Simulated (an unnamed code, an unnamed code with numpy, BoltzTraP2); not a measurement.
# Strain and the band edges of BN, part 2 of 2

Aim: how do the band edges of BN move and split under small strains?

unnamed code; DFT PBE, scalar-relativistic, plane waves, PAW.

So far. Step 5 (Strained cell: uniform, -0.5 %): The pressure is 5.73 GPa.

**8. Strained cell: along z, +0.5 %**

A stretch along z gives the potentials and stresses for that axis.

The cell differs from the one that the last finished run ended in (a 2.542 → 2.555 Å, c 4.225 → 4.246 Å; other edges change by under 0.2 %).

Input file input.yaml:

```yaml
crystal:
  lattice:
    - [2.5545414622, 0.0, 0.0]
    - [-1.2772707311, 2.2122978012, 0.0]
    - [0.0, 0.0, 4.2456764482]
  atoms:
    - { symbol: B, position: [0.6666666667, 0.3333333333, 0.9998056316] }
    - { symbol: B, position: [0.3333333333, 0.6666666667, 0.4998056316] }
    - { symbol: "N", position: [0.6666666667, 0.3333333333, 0.6251943684] }
    - { symbol: "N", position: [0.3333333333, 0.6666666667, 0.1251943684] }
kpoints:
  mp_grid: { grid: [9, 9, 4] }
hamiltonian:
  xc: pbe
scf:
  occupations: { method: gaussian, width: 0.01 }
  n_extra_bands: 8
output:
  forces: true
  stress: true
  eigenvalues: true
  eigenstates: { kpoints: [[0.333333333, 0.333333333, 0.0], [0.0, 0.0, 0.0]] }
  write_potential: true
  volumetric_format: npy
relax:
  adjacent_minimum: "off"
  f_tol: 0.002
  max_steps: 30
```

Started as:

```sh
> dft run input.yaml --threads 2 --pin off --max-ram 5120MiB --backend cpu --events-out ev --progress --plain --runs-dir out
```

Numbers of over 12 decimals in the logs are rounded to 6 here.

The program printed:

```text
[...]
Crystal: 4 atoms, lattice volume = 23.994 Å³
Basis set: ecut = 420 eV, 465 PW (Γ), exchange–correlation on 36×36×60 points (8 copies of the dense FFT grid, shifted against one another)
Bands: 16, of which v1, the nominal top of the filled ones, is band 8 counted from 1 (7 counted from 0)
Symmetry: 12 space group operations
[...]
--- Relaxed structure (3 steps of the walk, 3 accepted, 0 SCFs on fresh bases) ---
  F+E_penalty+E_count = -1084.48129965 eV   max|allowed force component| = 3.375e-6 eV/Å
  atoms:
    - { symbol: B, position: [0.666667, 0.333333, 0.999835] }
    - { symbol: B, position: [0.333333, 0.666667, 0.499835] }
    - { symbol: N, position: [0.666667, 0.333333, 0.625165] }
    - { symbol: N, position: [0.333333, 0.666667, 0.125165] }
[key lines of the parts left out:]
SCF converged after 7 iterations
Free energy (F): -1084.481300 eV
Fermi energy:    13.697959 eV
P = ⅓ Tr σ = -1.8378 GPa (-18.378 kbar)
```

It took 2.2 s on 2 threads of Arm Neoverse V2, shared host; peak memory 0.27 GiB; 4 s of CPU time.

From the run's Fermi level; bands 1 to 8 are filled. Levels at the listed points:

```csv
k1,k2,k3,band 6 (eV),band 7 (eV),band 8 (eV),band 9 (eV),band 10 (eV),band 11 (eV)
0.3333,0.3333,0,-8.004,-7.936,-7.936,2.611,10.57,10.57
0,0,0,-2.882,-2.611,-2.611,5.753,5.761,5.761
```

**9. Strained cell: along z, -0.5 %**

The same strain reversed: the difference of the two runs gives the linear term.

The cell differs from the one that the last finished run ended in (c 4.246 → 4.203 Å).

Edit input.yaml of step 8 so:

```diff
@@ -4,3 +4,3 @@
     - [-1.2772707311, 2.2122978012, 0.0]
-    - [0.0, 0.0, 4.2456764482]
+    - [0.0, 0.0, 4.2034309114]
   atoms:
```

The program printed:

```text
[...]
Crystal: 4 atoms, lattice volume = 23.755 Å³
Basis set: ecut = 420 eV, 465 PW (Γ), exchange–correlation on 36×36×60 points (8 copies of the dense FFT grid, shifted against one another)
Bands: 16, of which v1, the nominal top of the filled ones, is band 8 counted from 1 (7 counted from 0)
Symmetry: 12 space group operations
[...]
--- Relaxed structure (2 steps of the walk, 2 accepted, 0 SCFs on fresh bases) ---
  F+E_penalty+E_count = -1084.48109240 eV   max|allowed force component| = 1.864e-3 eV/Å
  atoms:
    - { symbol: B, position: [0.666667, 0.333333, 0.999811] }
    - { symbol: B, position: [0.333333, 0.666667, 0.499811] }
    - { symbol: N, position: [0.666667, 0.333333, 0.625189] }
    - { symbol: N, position: [0.333333, 0.666667, 0.125189] }
[key lines of the parts left out:]
SCF converged after 6 iterations
Free energy (F): -1084.481092 eV
Fermi energy:    13.861315 eV
P = ⅓ Tr σ = 1.9048 GPa (19.048 kbar)
```

Run time: 1.5 s. Hardware: 2 threads; peak memory 0.27 GiB.

From the run's Fermi level; bands 1 to 8 are filled. Levels at the listed points:

```csv
k1,k2,k3,band 6 (eV),band 7 (eV),band 8 (eV),band 9 (eV),band 10 (eV),band 11 (eV)
0.3333,0.3333,0,-8.022,-8.022,-7.977,2.619,10.92,10.92
0,0,0,-2.865,-2.619,-2.619,5.702,5.702,6.133
```

**10. Deformation potentials**

Levels of different cells share no zero. Differences between bands need none; single edges are taken against the potential at the nuclei.

This step: DFT PBE, scalar-relativistic, plane waves, PAW (unnamed code with numpy post-processing).

Numbers from this step:

```
conduction volume potential             : 3.105 eV, from the electrostatic potential at the nuclei
valence volume potential                : 1.142 eV, from the electrostatic potential at the nuclei
longitudinal constants                  : 921.5, 921.5, 1008 GPa, along x, y and z of the run's Cartesian frame, ions relaxed
modulus for uniform scaling (Voigt)     : 371.1 GPa
bulk modulus                            : 371.1 GPa
volume deformation potential of the gap : 1.963 eV, dE_gap/dlnV
pressure coefficient of the gap         : -5.3 meV/GPa
```

Central differences at +-0.005; hydro per unit volume strain; mean over a degenerate set; potential at the nuclei: smooth potential under a Gaussian of 0.2 Å, mean over atoms; neither reference gives absolute potentials. Deformation, by row:

```
strain        band  point  kx (Å⁻¹)  ky (Å⁻¹)  kz (Å⁻¹)  dE/d(strain), from the electrostatic potential at the nuclei (eV)  the same from the deepest semicore band (eV)  lowest branch less the mean (eV)  highest branch less the mean (eV)
 hydro  conduction      K     -1.64         0         0                                                              3.105                                             -                                 -                                  -
 hydro     valence      Γ         0         0         0                                                              1.142                                             -                                 0                                  0
    xx  conduction      K     -1.64         0         0                                                              4.477                                             -                                 -                                  -
    xx     valence      Γ         0         0         0                                                               0.67                                             -                            -3.618                              3.618
    zz  conduction      K     -1.64         0         0                                                              0.389                                             -                                 -                                  -
    zz     valence      Γ         0         0         0                                                               2.07                                             -                                 0                                  0
```

One per cent more volume, by uniform scaling, moves the gap of 5.23 eV by +20 meV.

**11. Results**

```yaml
conduction_volume_potential: 3.105 eV, from the electrostatic potential at the nuclei
valence_volume_potential: 1.142 eV, from the electrostatic potential at the nuclei
longitudinal_constants: 921.5, 921.5, 1008 GPa, along x, y and z of the run's Cartesian frame, ions relaxed
modulus_for_uniform_scaling_voigt: 371.1 GPa
bulk_modulus: 371.1 GPa
volume_deformation_potential_of_the_gap: 1.963 eV, dE_gap/dlnV
pressure_coefficient_of_the_gap: -5.3 meV/GPa
```

In words: The gap changes by 1.96 eV per unit of uniform volume strain, and by -5 meV per GPa of hydrostatic pressure. Uniform shrinking of the cell narrows the gap. Differences between bands need no reference. Shifts of a single edge depend on the reference, and the one used here is not absolute.

[Launcher and loader lines and one remark on files are left out of these logs.]

[Logs are printed without paths, hosts, clocks, repeated set-up lines and the standing remarks that a program may print on its own settings, such as how far it seeks lower states.]

[Hosts, paths, dates, database ids (printed as entryN), source tags and the programs' standing remarks are cut or masked in the printed files.]
